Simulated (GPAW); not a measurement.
**Sr2MgReO6 (I4/m): the O K absorption edge**

What does one-electron theory with a core hole give for the O K edge of Sr2MgReO6 (I4/m)?

Method: X-ray absorption from dipole matrix elements to empty bands, plane-wave PAW LDA, without spin-orbit coupling, in GPAW 26.7.0.

## 1. Set-up

The structure is tetragonal, space group I4/m (No. 87). Conventional cell: a = 5.621 Å, b = 5.621 Å, c = 8.036 Å, α = 90.00°, β = 90.00°, γ = 90.00°. Nearest to Re lie 6 O at 1.94 to 1.95 Å. Sr has 12 O at 2.65 to 3.01 Å nearest. Nearest to Mg lie 6 O at 2.07 Å. O has 1 Re at 1.94 Å and 1 Mg at 2.07 Å and 4 Sr at 2.65 to 3.01 Å nearest. Nearest to O lie 1 Re at 1.95 Å and 1 Mg at 2.07 Å and 4 Sr at 2.81 Å. Farther neighbours and most contacts between anions are not listed.

## 2. The field without a hole

A plain self-consistent run shows whether there is a gap, which decides the set-up of the core-hole run.

scf.py

```python
import numpy as np
from ase import Atoms
from ase.parallel import parprint, paropen
from gpaw import GPAW, PW, FermiDirac, Mixer, MixerDif, setup_paths
from gpaw.test import gen
setup_paths.insert(0, '.')
gen('O', name='nch1s', xcname='LDA', corehole=(1, 0, 0), write_xml=True)
from gpaw.mpi import world
world.barrier()

atoms = Atoms('ReSr2MgO6',
    cell=[[-2.810321, 2.810321, 4.018096],
     [2.810321, -2.810321, 4.018096],
     [2.810321, 2.810321, -4.018096]],
    scaled_positions=[[0, 0, 0],
     [0.75, 0.25, 0.5],
     [0.25, 0.75, 0.5],
     [0.5, 0.5, 0],
     [0.2090435, 0.7261565, 0.9352],
     [0.7909565, 0.2738435, 0.0648],
     [0.2738435, 0.2090435, 0.482887],
     [0.7261565, 0.7909565, 0.517113],
     [0.757556, 0.757556, 0],
     [0.242444, 0.242444, 0]],
    pbc=True)
atoms.calc = calc = GPAW(legacy_gpaw=True, mode=PW(500, force_complex_dtype=True), xc='LDA', setups={4: 'nch1s'},
    kpts={'size': (5, 5, 5), 'gamma': True}, occupations=FermiDirac(0.05),
    charge=0, mixer=Mixer(0.1, 5, 50), maxiter=150,
    convergence={'density': 0.0001, 'eigenstates': 1e-6}, txt='scf.txt')
energy = atoms.get_potential_energy() + calc.get_reference_energy()
ef = calc.get_fermi_level()
out = dict(energy=energy, fermi=ef, forces=atoms.get_forces().tolist())
parprint(f'all-electron energy {energy:.4f} eV, Fermi level {ef:.4f} eV')
ev = np.array([[calc.get_eigenvalues(k, s) for k in range(len(calc.get_ibz_k_points()))] for s in range(calc.get_number_of_spins())])
out['homo'], out['lumo'], out['counts'] = ev[ev < ef].max(), ev[ev > ef].min(), sorted(set((ev < ef).sum((0, 2)).tolist()))
out['filled'] = (ev[:, 0] < ef).sum(1).tolist()
import json
with paropen('out.json', 'w') as f:
    json.dump(out, f)
```

Command:

```console
$ OMP_NUM_THREADS=1 mpirun -n 4 gpaw python scf.py
```

Numbers of over 12 decimals in the logs are rounded to 6 here.

The program printed:

```text
Input parameters:
  convergence: {density: 0.0001,
                eigenstates: 1e-06}
  kpts: {gamma: True,
         size: (5, 5, 5)}
  maxiter: 150
  mixer: {backend: pulay,
          beta: 0.1,
          method: separate,
          nmaxold: 5,
          weight: 50}
  mode: {ecut: 500.0,
         force_complex_dtype: True,
         name: pw}
  occupations: {fixmagmom: False,
                name: fermi-dirac,
                width: 0.05}
  setups: {4: nch1s}

Initialize ...

[... PAW data sets ...]

Reference energy: -643814.579073  # eV

Spin-paired calculation

[... convergence settings ...]
Symmetries present (total): 2
  [... symmetry matrices ...]

125 k-points: 5 x 5 x 5 Monkhorst-Pack grid
39 k-points in the irreducible part of the Brillouin zone
       k-points in crystal coordinates                weights
   0:     0.00000000    0.00000000    0.00000000          1/125
   1:     0.00000000    0.00000000    0.20000000          2/125
   2:     0.00000000    0.00000000    0.40000000          2/125
   3:     0.20000000   -0.20000000   -0.40000000          2/125
   4:     0.20000000   -0.20000000   -0.20000000          2/125
   5:     0.20000000   -0.20000000    0.00000000          2/125
   6:     0.20000000   -0.20000000    0.20000000          2/125
   7:     0.20000000   -0.20000000    0.40000000          2/125
   8:     0.20000000    0.00000000   -0.40000000          4/125
   9:     0.20000000    0.00000000   -0.20000000          4/125
          ...
  38:     0.40000000    0.40000000    0.40000000          4/125

Wave functions: Plane wave expansion
  Cutoff energy: 500.000 eV
  Number of coefficients (min, max): 3208, 3236
  Pulay-stress correction: 0.000000 eV/Ang^3 (de/decut=0.000000)
  Using FFTW library
  Wavefunction extrapolation:
    Improved wavefunction reuse through dual PAW basis

Occupation numbers: Fermi-Dirac:
  width: 0.0500  # eV

Eigensolver
   Davidson(niter=2)

Densities:
  Coarse grid: 30*30*30 grid
  Fine grid: 60*60*60 grid
  Total Charge: 0.000000

Density mixing:
  Method: separate
  Backend: pulay
  Linear mixing parameter: 0.1
  old densities: 5
  Width of damping distribution: 1.1
  Damping of long wavelength oscillations: 50

[... Hamiltonian set-up ...]
Number of atoms: 10
Number of atomic orbitals: 54
Number of bands in calculation: 52
Number of valence electrons: 79
Bands to converge: occupied

... initialized

Initializing position-dependent things.

Density initialized from atomic densities
Creating initial wave functions:
  52 bands from LCAO basis set

          O

        O      O
          MgSr

          O      Sr

          Re  O      O

Atomic positions and initial magnetic moments

Positions:
   0 Re     0.000000    0.000000    0.000000    ( 0.0000,  0.0000,  0.0000)
   1 Sr     0.000000    2.810321    2.009048    ( 0.0000,  0.0000,  0.0000)
   2 Sr     2.810321    0.000000    2.009048    ( 0.0000,  0.0000,  0.0000)
   3 Mg     0.000000    0.000000    4.018096    ( 0.0000,  0.0000,  0.0000)
   4 O      4.081466    1.174959   -0.000000    ( 0.0000,  0.0000,  0.0000)
   5 O     -1.271145    1.635362    4.018096    ( 0.0000,  0.0000,  0.0000)
   6 O      1.174959    1.539176    0.000000    ( 0.0000,  0.0000,  0.0000)
   7 O      1.635362    1.271145    4.018096    ( 0.0000,  0.0000,  0.0000)
   8 O      0.000000   -0.000000    6.087865    ( 0.0000,  0.0000,  0.0000)
   9 O     -0.000000    0.000000    1.948327    ( 0.0000,  0.0000,  0.0000)

Unit cell:
           periodic     x           y           z      points  spacing
  1. axis:    yes   -2.810321    2.810321    4.018096    30     0.1535
  2. axis:    yes    2.810321   -2.810321    4.018096    30     0.1535
  3. axis:    yes    2.810321    2.810321   -4.018096    30     0.1325

  Lengths:   5.651628   5.651628   5.651628
  Angles:  120.362405 120.362405  89.373434

Effective grid spacing dv^(1/3) = 0.1675

iter:   1   -86.705276
iter:   2   -81.400895   -0.68  -0.98
iter:   3   -78.271048   -0.70  -1.12
iter:   4   -78.158979   -1.82  -1.45
iter:   5   -78.345779   -1.43  -1.49
iter:   6   -78.263354   -1.51  -1.85
iter:   7   -78.064770   -1.85  -1.87
iter:   8   -77.997405   -3.33  -2.07
iter:   9   -77.991317   -2.60  -2.40
iter:  10   -77.983412c  -3.53  -2.57
iter:  11   -77.983255c  -5.10  -3.30
iter:  12   -77.983318c  -5.09  -3.54
iter:  13   -77.983285c  -4.76  -3.54
iter:  14   -77.983236c  -5.63  -3.56
iter:  15   -77.983236c  -6.66c -4.08c

Converged after 15 iterations.

Dipole moment: (-0.000000, -0.000000, 0.000000) |e|*Ang

Energy contributions relative to reference atoms: (reference = -643814.579073)

Kinetic:        +14.348628
Potential:      -16.782181
External:        +0.000000
XC:             -74.907542
Entropy (-ST):   -0.043661
Local:           -0.620310
SIC:             +0.000000
--------------------------
Free energy:    -78.005066
Extrapolated:   -77.983236

Showing only first 2 kpts
 Kpt  Band  Eigenvalues  Occupancy
  0    37      5.22520    2.00000
  0    38      5.22520    2.00000
  0    39      7.38182    1.86891
  0    40      7.38183    1.86890

  1    37      4.91020    2.00000
  1    38      5.23718    2.00000
  1    39      7.29513    1.97553
  1    40      7.74431    0.02005

Fermi level: 7.51468

No gap
No difference between direct/indirect transitions

Forces in eV/Ang:
  0 Re    0.00000   -0.00000    0.00000
  1 Sr    0.00000    0.00000   -0.00000
  2 Sr    0.00000    0.00000    0.00000
  3 Mg   -0.00000    0.00000    0.00000
  4 O     0.75760   -0.62194    0.00000
  5 O    -0.75760    0.62194    0.00000
  6 O    -0.62206   -0.75772    0.00000
  7 O     0.62206    0.75772    0.00000
  8 O     0.00000   -0.00000    1.04169
  9 O     0.00000   -0.00000   -1.04169
Scalar-relativistic atomic LDA calculation for O (Oxygen, Z=8)
Core hole in 1s state (1s occupation: 2.0)
300 radial gridpoints.
|------------------------------------------------|
|------------------------------------------------|
[... the atom generator's iteration count ...]

Energy contributions:
-------------------------
Kinetic:      +74.266897
XC:            -7.772280
Potential:   -141.018865
-------------------------
Total:        -74.524248

state      eigenvalue         ekin         rmax
-----------------------------------------------
1s^2.0 :   -18.772897    28.821965        0.130
2s^2.0 :    -0.872866     3.204810        0.874
2p^4.0 :    -0.337925     2.553337        0.813
-----------------------------------------------
(units: Bohr and Hartree)

Generating PAW setup
Kinetic energy of the core from tauc = 57.689706
Cutoffs:
rc(s)=1.300
rc(p)=1.130
rc(d)=1.170
rc(vbar)=1.300
rc(comp)=1.260
rc(nct)=1.300

Kinetic energy of the core states: 57.643930
Charge: 0.0
Core electrons: 2.0
Valence electrons: 6.0
Pseudo-core charge: 0.000776
Shape function alpha=6.299
Pseudo-electron charge 5.666261
state    eigenvalue         norm
--------------------------------
2s(2) :    -0.872866     1.079797
*s    :     0.127134
2p(4) :    -0.337925     0.876472
*p    :     0.662075
*d    :     0.000000
--------------------------------

Diagonalizing with gridspacing h=0.050

state   all-electron     PAW
-------------------------------
2s:      -0.872866    -0.873954
2p:      -0.337925    -0.341740
*d:                    0.050276
*f:                    0.077289
-------------------------------
all-electron energy -643892.5623 eV, Fermi level 7.5147 eV
```

Run time: 50 s. Hardware: 4 MPI ranks of Intel Xeon Platinum 8488C (Sapphire Rapids), shared host; peak memory 0.26 GiB.

The mesh shows no gap, so the system is treated as a metal and the core electron is put at the Fermi level (neutral cell).

## 3. Cell without a hole, the energy reference

The photon energy needs a difference of total energies, so the cell and mesh of the coming hole run are first run without a hole.

This run holds the same structure in another cell (a 5.652 → 5.621 Å, b 5.652 → 5.621 Å, α 120.4 → 119.8°, β 120.4 → 60.2°, γ 89.4 → 90.0°).

Changes to scf.py since step 2:

```diff
@@ -11,18 +11,18 @@
 atoms = Atoms('ReSr2MgO6',
-    cell=[[-2.810321, 2.810321, 4.018096],
-     [2.810321, -2.810321, 4.018096],
-     [2.810321, 2.810321, -4.018096]],
+    cell=[[0, -5.620642, 0],
+     [-5.620642, 0, 0],
+     [2.810321, -2.810321, -4.018096]],
     scaled_positions=[[0, 0, 0],
-     [0.75, 0.25, 0.5],
-     [0.25, 0.75, 0.5],
+     [0.75, 0.75, 0.5],
+     [0.25, 0.25, 0.5],
      [0.5, 0.5, 0],
-     [0.2090435, 0.7261565, 0.9352],
-     [0.7909565, 0.2738435, 0.0648],
-     [0.2738435, 0.2090435, 0.482887],
-     [0.7261565, 0.7909565, 0.517113],
-     [0.757556, 0.757556, 0],
-     [0.242444, 0.242444, 0]],
+     [0.7909565, 0.2738435, 0],
+     [0.2090435, 0.7261565, 0],
+     [0.7261565, 0.7909565, 0],
+     [0.2738435, 0.2090435, 0],
+     [0.757556, 0.242444, 0.484888],
+     [0.242444, 0.757556, 0.515112]],
     pbc=True)
 atoms.calc = calc = GPAW(legacy_gpaw=True, mode=PW(500, force_complex_dtype=True), xc='LDA', setups={4: 'nch1s'},
-    kpts={'size': (5, 5, 5), 'gamma': True}, occupations=FermiDirac(0.05),
+    kpts={'size': (5, 5, 5), 'gamma': True}, occupations=FermiDirac(0.1),
     charge=0, mixer=Mixer(0.1, 5, 50), maxiter=150,
```

The program printed:

```text
Input parameters:
  convergence: {density: 0.0001,
                eigenstates: 1e-06}
  kpts: {gamma: True,
         size: (5, 5, 5)}
  maxiter: 150
  mixer: {backend: pulay,
          beta: 0.1,
          method: separate,
          nmaxold: 5,
          weight: 50}
  mode: {ecut: 500.0,
         force_complex_dtype: True,
         name: pw}
  occupations: {fixmagmom: False,
                name: fermi-dirac,
[...]
2s(2) :    -0.872866     1.079797
*s    :     0.127134
2p(4) :    -0.337925     0.876472
*p    :     0.662075
*d    :     0.000000
--------------------------------

Diagonalizing with gridspacing h=0.050

state   all-electron     PAW
-------------------------------
2s:      -0.872866    -0.873954
2p:      -0.337925    -0.341740
*d:                    0.050276
*f:                    0.077289
-------------------------------
all-electron energy -643892.5689 eV, Fermi level 7.4806 eV
[key lines of the parts left out:]
Converged after 15 iterations.
Dipole moment: (0.000000, -0.000000, -0.000000) |e|*Ang
Free energy:    -78.066821
Fermi level: 7.48059
```

Wall time 50 s (4 MPI ranks); peak memory 0.28 GiB.

Reference energy: -643892.569 eV with the cores included.

(Part 1 of 2 ends here.)

[Banner, clock and machine lines of the logs are left out without a mark of their own.]

[Logs are printed without paths, hosts, clocks, repeated set-up lines and the standing remarks that a program may print on its own settings, such as how far it seeks lower states.]

[Hosts, paths, dates, database ids (printed as entryN), source tags and the programs' standing remarks are cut or masked in the printed files.]

[Lists of maxima count a maximum above −3 eV only where it reaches 4 % of the highest in the window and stands out from its surroundings by 2 % of it (1.5 % where it reaches 55 %); shoulders and weaker maxima are passed over, and of the rest the first, up to two pre-edge ones and the few strongest are named.]
